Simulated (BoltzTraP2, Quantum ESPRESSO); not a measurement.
# Carriers in AlP, part 5 of 5

Aim: where do the bands of AlP have their extrema, how heavy are electrons and holes, and what Seebeck coefficient follows?

Quantum ESPRESSO 7.5; DFT PBEsol, scalar-relativistic, plane waves, PseudoDojo norm-conserving pseudopotentials.

So far, gap on the ground-state mesh (eV): step 2 (a first look on a coarse mesh) 1.42; step 3 (ground state) 1.43.

The database entry behind the starting cell differs from later determinations by our own check (0.1 to 0.3 % short, probably kX units), so it need not match the best structure at ambient conditions.

### 7. BoltzTraP2

A public code on the same bands checks the own sums.

This step: DFT PBEsol, scalar-relativistic, plane waves, PseudoDojo norm-conserving pseudopotentials; rigid bands, constant relaxation time (BoltzTraP2 26.3.1).

Command:

```bash
btp2 -vv -n 8 interpolate -m 5 -e -0.1 -E 0.1 x.save
btp2 -vv -n 8 integrate interpolation.bt2 300:1000:300
```

Numbers of over 12 decimals in the logs are rounded to 6 here.

What it wrote:

```text
[... loader messages cut ...]
INFO    │ successfully loaded a Quantum ESPRESSO calculation
INFO    │ Fermi energy: 0.184657
INFO    │ Number of independent second-order linear response tensors: 1
INFO    │ Nvalence (before BANDANA) = 8
INFO    │ BANDANA output
INFO    │ 1 -0.021332 0.184657 True
INFO    │ 2 0.051926 0.184657 True
INFO    │ 3 0.078719 0.184657 True
INFO    │ 4 0.237047 0.344762 True
INFO    │ 5 0.271578 0.428738 True
INFO    │ Nvalence (after BANDANA chops off low and high lying bands) = 6.0
INFO    │ there are 256 irreducible k points in the input
INFO    │ 1280 irreducible k points have been requested
INFO    │ 48 unique rotations
INFO    │ 61440 total k points in the sphere
INFO    │ 1522 irreducible k points have been generated
INFO    │ the interpolation took 0.51 s
INFO    │ about to save the results to <dir>
INFO    │ saving the results took 0.074 s
INFO    │ successfully loaded a BT2 calculation
INFO    │ Fermi energy: 0.184657
INFO    │ sucessfully loaded interpolation.bt2
INFO    │ rebuilding the bands took 0.423 s
INFO    │ computing the DOS took 0.324 s
INFO    │ smoothing the DOS took 0.000617 s
INFO    │ Temperatures: [300. 600. 900.]
INFO    │ Fermi level from DFT: 0.184657
INFO    │ Refined Fermi level: 0.210904
INFO    │ Intrinsic chemical potential for each T: [0.21090434 0.21090434 0.21090434]
INFO    │ Chemical potentials: [0.00514704 0.00562168 0.00609632 0.00657097 0.00704561 0.00752025
INFO    │  ...
INFO    │ computing the FD moments took 0.233 s
INFO    │ trace output file: interpolation.trace
INFO    │ conductivity/seebeck output file: interpolation.condtens
INFO    │ Hall coefficient output file: interpolation.halltens
INFO    │ JSON output file: interpolation.btj
```

It took 4.7 s on 8 threads of Arm Neoverse V2, shared host; peak memory 0.45 GiB.

Resolved: 1.6 or more steps of the interpolation mesh to the thermal or Fermi wavevector, and some 400 points in the thermal shell; interpolated between the rows of .condtens and .halltens to the stated doping; x, y and z agree. Transport, by row:

```
T (K)  doping (cm^-3, + holes)  mu - E_VBM (eV)  S x (uV/K)  sigma/tau x (1/(Ω m s))  kappa_e/tau x (W/(m K s))  R_H xyz, B along z (cm³/C)  resolved by the mesh
  300                 -1.00e21            1.839       -30.8                  6.50e19                    4.73e14                    -0.00478                    no
  300                 -3.00e20            1.629       -57.6                  2.26e19                    1.56e14                     -0.0181                    no
  300                 -1.00e20            1.521         -93                  7.94e18                    5.18e13                      -0.058                    no
  300                 -3.00e19            1.456      -172.6                  2.51e18                    1.46e13                      -0.192                    no
  300                 -1.00e19            1.417      -256.6                  8.54e17                    4.80e12                      -0.571                    no
  300                 -1.00e18            1.353      -449.9                  8.70e16                    4.72e11                       -5.64                    no
  300                  1.00e18           0.1165       603.6                  5.31e16                    2.59e11                        5.53                   yes
  300                  1.00e19           0.0562       405.4                  5.31e17                    2.62e12                       0.551                   yes
  300                  3.00e19           0.0259       311.1                  1.59e18                    8.00e12                       0.183                   yes
  300                  1.00e20          -0.0117       209.8                  5.26e18                    2.82e13                      0.0536                   yes
  300                  3.00e20          -0.0584       129.8                  1.52e19                    8.97e13                      0.0168                    no
  300                  1.00e21          -0.1491        63.9                  4.60e19                    3.22e14                     0.00452                    no
  600                 -1.00e21            1.831       -55.3                  6.48e19                    9.30e14                    -0.00468                   yes
  600                 -3.00e20            1.615      -102.3                  2.20e19                    2.85e14                     -0.0179                   yes
  600                 -1.00e20            1.498      -167.3                  7.68e18                    9.51e13                     -0.0567                    no
  600                 -3.00e19            1.411      -257.8                  2.37e18                    2.77e13                       -0.19                   yes
  600                 -1.00e19            1.347      -348.3                  7.99e17                    9.15e12                      -0.571                   yes
  600                 -1.00e18            1.225      -544.8                  8.03e16                    9.09e11                       -5.71                   yes
  600                  1.00e18           0.2879       684.8                  4.95e16                    5.07e11                        5.05                   yes
  600                  1.00e19           0.1682       486.7                  4.94e17                    5.10e12                       0.504                   yes
  600                  3.00e19             0.11       392.6                  1.48e18                    1.54e13                       0.168                   yes
  600                  1.00e20           0.0429       290.7                  4.90e18                    5.19e13                      0.0497                   yes
  600                  3.00e20          -0.0275       201.4                  1.44e19                    1.60e14                      0.0162                   yes
  600                  1.00e21           -0.136       116.5                  4.56e19                    5.61e14                     0.00461                   yes
  900                 -1.00e21            1.819       -82.3                  6.44e19                    1.35e15                     -0.0046                   yes
  900                 -3.00e20            1.592      -142.3                  2.14e19                    4.05e14                     -0.0175                   yes
  900                 -1.00e20            1.458      -218.5                  7.41e18                    1.34e14                     -0.0548                   yes
  900                 -3.00e19            1.346      -314.4                  2.27e18                    3.98e13                      -0.185                   yes
  900                 -1.00e19            1.256      -406.7                  7.60e17                    1.32e13                      -0.557                   yes
  900                 -1.00e18            1.074      -603.4                  7.63e16                    1.39e12                       -5.57                   yes
  900                  1.00e18            0.479       734.7                  4.70e16                    8.64e11                         4.8                   yes
  900                  1.00e19           0.2999       538.1                  4.69e17                    7.46e12                       0.481                   yes
  900                  3.00e19           0.2136       443.8                  1.41e18                    2.24e13                        0.16                   yes
  900                  1.00e20           0.1163       341.2                  4.66e18                    7.52e13                      0.0477                   yes
  900                  3.00e20           0.0198         250                  1.38e19                    2.29e14                      0.0157                   yes
  900                  1.00e21          -0.1122         158                  4.44e19                    7.91e14                     0.00454                   yes
```

Where its mesh resolves the carriers it lies within 3 µV/K of the own sums, in the mean over directions.

### 8. Results

```
gap                                                      : 1.426 eV, indirect
valence-band maximum                                     : Γ
conduction-band minimum                                  : X
electron masses (mₑ)                                     : 0.244, 0.244, 0.752
electron valleys                                         : 3
hole masses along [100], from the top branch down (mₑ)   : 0.539, 0.539, 0.197
hole masses along [111], from the top branch down (mₑ)   : 1.4, 1.4, 0.136
Seebeck coefficient at 300 K, n-type 1e19 cm⁻³ (x, y, z) : -260, -260, -260 µV/K
Seebeck coefficient at 300 K, p-type 1e19 cm⁻³ (x, y, z) : 406, 406, 406 µV/K
```

In words: AlP has an indirect gap of 1.43 eV at this level, from Γ to X, with conductivity masses of 0.32 mₑ (from the curvature) for electrons and 0.53 mₑ (thermal average) for holes. The conduction valley is strongly anisotropic: its heaviest mass is 3.1 times its lightest. The valence top is 3-fold degenerate, so holes have several branches whose masses depend on direction. At 1e20 cm⁻³ and 300 K the power factor over τ is larger for holes, by a factor of 3.1; equal relaxation times are assumed, which favours heavy bands. BoltzTraP2 and the finer own interpolation differ by 0 µV/K in the median over 27 shared points, 2 at most. Between 1e17 and 1e18 cm⁻³ the Seebeck coefficient of holes falls by 198 µV/K, the (k/e) ln 10 = 198 µV/K a decade of a non-degenerate gas. Semilocal functionals usually give gaps that are too small, and light masses that are too light along with them. Without spin–orbit coupling the valence top is threefold; the coupling would split off one band and change the heavy-hole masses.

[Launcher and loader lines and one remark on files are left out of these logs.]

[Logs are printed without paths, hosts, clocks, repeated set-up lines and the standing remarks that a program may print on its own settings, such as how far it seeks lower states.]

[Hosts, paths, dates, database ids (printed as entryN), source tags and the programs' standing remarks are cut or masked in the printed files.]
